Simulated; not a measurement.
# Al_i (6-fold void) in SrAl2S4 (Cccm), charge +1, part 2 of 2

How does the lattice of SrAl2S4 (Cccm) respond to Al_i (6-fold void) at charge +1, and which states lie at the filling edge? The model is a cell of 56 host atoms with 1 Al put in.

Plane-wave PAW DFT, PBEsol; relaxation and single points of a defect supercell at fixed charge in a uniform background.

So far: The structure; Relaxing the atoms, PBEsol.

**3. Single point**

Level of this step: plane-wave PAW DFT, PBEsol; single point of a charged defect supercell on the structure relaxed with PBEsol.

The relaxed structure is kept and the sampling changed to a 2×2×2 shifted mesh. This run also reports how far each state near the gap is spread.

The sampling is now a 2×2×2 shifted mesh.

qp1.point/input.yaml reads:

```yaml
crystal:
  checkpoint: "../qp1.relax.run"
  host: checkpoint
total_charge: 1
basis:
  ecutwfc: 420
  xc_grid: 2
hamiltonian:
  xc: pbesol
kpoints:
  mp_grid: { grid: [2, 2, 2], shift: [0.5, 0.5, 0.5] }
scf:
  occupations: { method: fermi_dirac, width: 0.01 }
  max_iter: 80
output:
  forces: true
  eigenvalues: true
  charged_corrections:
    epsilon: [5.15, 4.65, 4.64]
    static_epsilon: [9.32, 8.46, 7.92]
    defect_position: [0.110877, 0.110877, 0.889123]
  eigenstates: { localisation: true }
  populations: true
  band_densities: [{ bands: [v1, v1] }, { bands: [c1, c1] }]
  write_density: true
  write_potential: true
  volumetric_format: npy
checkpoint:
  read: "../qp1.relax.run"
  write: "../qp1.point.run"
  compress: false
  write_wavefunctions: false
  write_every: 100000
```

Run with:

```console
> dft run input.yaml --threads 4 --pin off --max-ram 7536MiB --backend cpu --events-out ev --progress --plain --runs-dir out
```

Numbers of over 12 decimals in the logs are rounded to 6 here.

The program printed:

```text
[...]
crystal.checkpoint: the structure is that of <dir>, a `relax` run, at its step 7: its result, under pbesol at a charge of 1 e; 57 atoms read, 0 with a starting moment; crystal.structure_sha256 for this input is
[...]
Crystal: 57 atoms, lattice volume = 1277.713 Å³
Basis set: ecut = 420 eV, 24919 PW (Γ), exchange–correlation on 200×162×160 points (8 copies of the dense FFT grid, shifted against one another)
Bands: 218, of which v1, the nominal top of the filled ones, is band 161 counted from 1 (160 counted from 0)
Symmetry: 1 space group operations
[...]
k-points: 4 of 8 (time reversal used)
[...]
iter 1 solved again at ethr=4.85e-7 eV; its pass at ethr=3.10e-3 eV (dr2=1.56e-3 eV) is discarded
[...]
SCF iter   6: F=-65259.284904 eV  HF=-65259.284904 eV  |F-HF|=2.12e-8  |Δ(HF+E_count)|=   1.60e-7  Δρ=7.18e-7  dr2=1.96e-8  ethr=3.11e-11  ⟨swp⟩=13.8  Hψ=7029  notcnv=0
SCF 1 converged in 6 iterations: F = -65259.284904 eV  dr2 = 1.96e-8
[...]
SCF converged after 6 iterations
Free energy (F): -65259.284904 eV
[...]
Internal energy: -65259.284904 eV  (E = F + TS)
E sigma→0 (E₀):  -65259.284904 eV
Fermi energy:    6.745426 eV
[...]
--- Forces (eV/Å), atoms counted from 1 ---
  atom   1  Sr     0.00016345    -0.00165556     0.00090755
  atom   2  Sr     0.00031495    -0.00163341    -0.00716301
  atom   3  Sr    -0.00045384     0.00379661     0.00164964
  [... 23 atoms left out ...]
  atom  27  S      0.03743224    -0.02019380    -0.00098834
  [... 2 atoms left out ...]
  atom  30  S     -0.03503699    -0.00791384    -0.00962792
  [... 7 atoms left out ...]
  atom  38  S     -0.03256846     0.00092926     0.00778432
  [... 3 atoms left out ...]
  atom  42  S     -0.01897752     0.00603499     0.00779695
  [... 1 atom left out ...]
  atom  44  S     -0.01302603    -0.00229374     0.00129403
  atom  45  S      0.03302079     0.01072748     0.00969777
  atom  46  S      0.01858077     0.00519737     0.01384430
  [... 10 atoms left out ...]
  atom  57  Al    -0.00334093     0.00399735     0.01405398
  max |Σ_I F_I| component: 2.25e-5 eV/Å
[...]
F Makov-Payne    = n/a  (the rows are of the electrons' constant alone; dft place-levels tells what screens the charge)
[...]
--- Band table (eV) ---
[...]
[... further k-points left out ...]
--- Löwdin populations: 57 sites ---
  site symbol       q [e]
     0     Sr      8.3210
     1     Sr      8.3136
     2     Sr      8.3132
  [... 23 atoms left out ...]
    26      S      6.4662
  [... 2 atoms left out ...]
    29      S      6.4526
  [... 7 atoms left out ...]
    37      S      6.5354
  [... 3 atoms left out ...]
    41      S      6.5099
  [... 1 atom left out ...]
    43      S      6.5222
    44      S      6.4620
    45      S      6.4913
  [... 10 atoms left out ...]
    56     Al      3.0279
  spilling = 0.012293 (of n_electrons = 322.000000)
--- Band densities, each state counted as filled ---
  window                                       electrons  max residual (eV)  cut levels
  bands: [v1, v1]                               2.000000             2.9e-9           0
  bands: [c1, c1]                               2.000000             5.0e-4           0
```

It took 35 s on 4 threads of Intel Xeon 6975P-C (Granite Rapids), shared host; peak memory 4.9 GiB; 2.2 min of CPU time.

Under PBEsol at a 2×2×2 shifted mesh the largest force component on this structure is 0.04 eV/Å.

States next to the filling edge at the first k-point, on the run's own zero (eigenstates.tsv). The participation number counts the atoms that a state is spread over, of 57; bands count from 0.

```tsv
spin	band	energy (eV)	occupation	participation	largest share on	share
both	155	4.328	2.00	36.7	S54	0.05
both	156	4.368	2.00	24.5	S26	0.07
both	157	4.415	2.00	33.9	S36	0.05
both	158	4.436	2.00	29.8	S34	0.06
both	159	4.492	2.00	20.5	S37	0.07
both	160	5.510	2.00	5.7	Al57	0.39
both	161	7.938	0.00	7.4	Al57	0.32
both	162	8.451	0.00	17.1	Al57	0.18
both	163	8.596	0.00	35.9	Al57	0.08
both	164	8.640	0.00	43.5	Sr6	0.06
both	165	8.702	0.00	48.3	Al14	0.03
```

Under PBEsol at the first k-point of a 2×2×2 shifted mesh, the highest filled state is spread over 6 of 57 atoms, and the lowest empty one, 2.43 eV above it, is spread over 7 of 57 atoms.

Löwdin populations of the atoms near the centre, and their excess over far atoms of the same element, which can also hold differences between inequivalent host sites (the log counts sites from 0):

```tsv
atom	distance from the centre (Å)	electrons	excess
Al57	0.22	3.028	0.579
S27	2.88	6.466	-0.095
S30	2.88	6.453	-0.108
S45	2.98	6.462	-0.099
S46	2.99	6.491	-0.069
S42	3.17	6.510	-0.051
S44	3.18	6.522	-0.039
Sr2	3.21	8.314	-0.005
```

Smooth density of the highest filled band in the ac plane at fractional y = 0.111, through the centre, with atoms of Sr and Al and S within 0.45 Å of it.

Ten steps, logarithmic in the rise over the least value, from '0' (0.00 Å⁻³) to '9' (0.12 Å⁻³), each cell a mean:
```
67888864100110000000000000000000000023313
67888997520111000000000000000000000012212
47888899751012000000000000000000000001220
14789999974112200000000000000000000000222
32368999975201221000000000000000000000013
45534678875310111100000000000000000001111
34665235554200011000000000000000000001234
66456521221011110000000000000000111000235
57753542000134431000001111000000011100124
35653122111245542000000111000000000110002
12343100111123321000000000000000011122100
01122100000001102221000000000000011122100
00000000000000012332111110000000000100000
00000000000000001222110121000000000000000
11000000000000000111110000010000000001232
32110000000000000000000000111000000001344
55421000000000000000000000000000000000245
56542100000000000011111100001111000000013
34553210000000000011222220001232100011122
66532100000000000000111121001234420111234
57876310000000000000000112100234552233212
13677531000000100000000112100124554255310
44323332100000000000000001100012343155412
67776420000000000000000000000001121035413
```
Columns run along a (14.7 Å), rows up along c (11.9 Å). Atoms in or near the plane, at fractional coordinates: Sr at (0.62, 0.38), Sr at (0.62, 0.87), Al at (0.88, 0.38), Al at (0.88, 0.88), Al at (0.37, 0.37), Al at (0.37, 0.87), S at (0.34, 0.07), S at (0.34, 0.57), S at (0.08, 0.16), S at (0.08, 0.67), S at (0.58, 0.17), S at (0.58, 0.67), Al at (0.11, 0.90).

Smooth density of the lowest empty band in the ac plane at fractional y = 0.111, through the centre, with atoms of Sr and Al and S within 0.45 Å of it.

Values in units of 1e-2 Å⁻³, 13 rows by 16 columns, each cell a mean:
```
1.6 2.1 1.0 0.1 0.0 0.0 0.0 0.0 0.0 0.0 0.0 0.0 0.2 0.1 0.2 0.2
0.2 0.7 0.8 0.2 0.0 0.0 0.0 0.0 0.0 0.0 0.0 0.0 0.0 0.0 0.0 0.0
0.3 1.0 3.3 1.8 0.2 0.0 0.0 0.0 0.0 0.0 0.0 0.0 0.0 0.0 0.1 0.1
0.6 0.5 1.0 1.7 0.5 0.0 0.0 0.0 0.0 0.0 0.0 0.0 0.0 0.0 0.1 0.2
0.6 0.4 0.2 0.3 0.1 0.1 0.0 0.0 0.0 0.1 0.0 0.0 0.0 0.0 0.1 0.3
0.4 0.3 0.0 0.0 0.0 0.2 0.1 0.0 0.0 0.0 0.0 0.0 0.0 0.1 0.1 0.1
0.1 0.1 0.0 0.0 0.0 0.1 0.1 0.1 0.1 0.1 0.0 0.0 0.0 0.0 0.1 0.0
0.1 0.1 0.0 0.0 0.0 0.0 0.1 0.1 0.1 0.1 0.0 0.0 0.0 0.0 0.1 0.2
0.3 0.1 0.0 0.0 0.0 0.0 0.0 0.1 0.1 0.1 0.1 0.1 0.0 0.0 0.0 0.4
0.2 0.2 0.1 0.0 0.0 0.0 0.1 0.0 0.1 0.0 0.1 0.1 0.0 0.0 0.0 0.1
1.0 0.4 0.0 0.0 0.0 0.0 0.0 0.0 0.1 0.1 0.1 0.4 0.3 0.0 0.0 0.2
0.5 0.6 0.2 0.0 0.0 0.1 0.0 0.0 0.0 0.1 0.0 0.3 0.6 0.2 0.3 0.3
3.2 2.0 0.2 0.0 0.0 0.0 0.0 0.0 0.0 0.0 0.0 0.1 0.4 0.2 0.9 0.5
```
Columns run along a (14.7 Å), rows up along c (11.9 Å). Atoms in or near the plane, at fractional coordinates: Sr at (0.62, 0.38), Sr at (0.62, 0.87), Al at (0.88, 0.38), Al at (0.88, 0.88), Al at (0.37, 0.37), Al at (0.37, 0.87), S at (0.34, 0.07), S at (0.34, 0.57), S at (0.08, 0.16), S at (0.08, 0.67), S at (0.58, 0.17), S at (0.58, 0.67), Al at (0.11, 0.90).

Electrostatic potential energy in the ac plane at fractional y = 0.111, through the centre, with atoms of Sr and Al and S within 0.45 Å of it. With pseudopotentials it is smooth inside the atoms' cores, unlike the true potential.

Ten even steps from '0' (-33 eV) to '9' (10 eV), each cell a mean:
```
75455799999877777789987556789999866678898
86566568999865556899986200268999854556899
98657657999975565579997300004899865675589
99865556899997566558998720001689986566568
89998777899999755457899975101579999755568
65789999999999987777767898766788999988777
30037999999999999998610268998889999999998
61002799999999999999720115899999999999999
96201489999975579999973102799999875689999
99865689999972015899998644799999963248999
99999999999985100489999998999999986225899
99999999999998631479988888999999888756899
99999999999887777789987546789999866678899
99999999999875556899986100268999854556899
99999999999975565579997300004899875675579
99999999999997567558998730001689987566568
89999999999999755557899985201579999865567
67899999999999987777766898766788999988777
30158999999999999998610258998889999999997
40003899999999999999830115899999989999998
85100589999975579999983101699999875689999
99743689999973115899998644799999963137999
99988899999986100589999998999999985214799
87778999999998631379988889999999888755788
```
Columns run along a (14.7 Å; values clipped at the 3rd and 97th percentile), rows up along c (11.9 Å). Atoms in or near the plane, at fractional coordinates: Sr at (0.62, 0.38), Sr at (0.62, 0.87), Al at (0.88, 0.38), Al at (0.88, 0.88), Al at (0.37, 0.37), Al at (0.37, 0.87), S at (0.34, 0.07), S at (0.34, 0.57), S at (0.08, 0.16), S at (0.08, 0.67), S at (0.58, 0.17), S at (0.58, 0.67), Al at (0.11, 0.90).

**4. Outcome**

```
charge                                                                 : +1
total moment                                                           : none, the run has no spin polarisation
energy gained in the first finished relaxation of this state as set up : 1.16 eV, from the start as set up
largest displacement from the places given at the start                : 0.26 Å
neighbours of Al57                                                     : S 2.71, S 2.78, S 2.82, S 3.08, S 3.14, Sr 3.24, Sr 3.25 Å
highest filled state at the first k-point                              : spread over 6 of 57 atoms
lowest empty state at the first k-point                                : 2.43 eV above it, spread over 7 of 57 atoms
```

At charge +1 the cell relaxes by 1.16 eV from its start (a figure that depends in part on that start) in its first finished relaxation; after the last one (PBEsol) atoms stand up to 0.26 Å from the places given at the start; at the first k-point the highest filled state is spread over 6 of 57 atoms and the lowest empty one lies 2.43 eV above it. The energy fell by 1.160 eV from the randomly displaced start; against the sites as typed, Sr3 ends farthest off, by 0.26 Å, once the mean shift is taken out. What this leaves open: PBEsol makes the gap too small and tends to spread out bound carriers.

[Logs are printed without paths, hosts, clocks, repeated set-up lines and the standing remarks that a program may print on its own settings, such as how far it seeks lower states.]

[Hosts, paths, dates, database ids (printed as entryN), source tags and the programs' standing remarks are cut or masked in the printed files.]

[A defect's name tells the site on which it was built; relaxed atoms can leave that site.]

[For some hosts the program warned that the k-mesh of the response run may be too coarse for force constants and the static dielectric constant; such warnings are not shown here.]
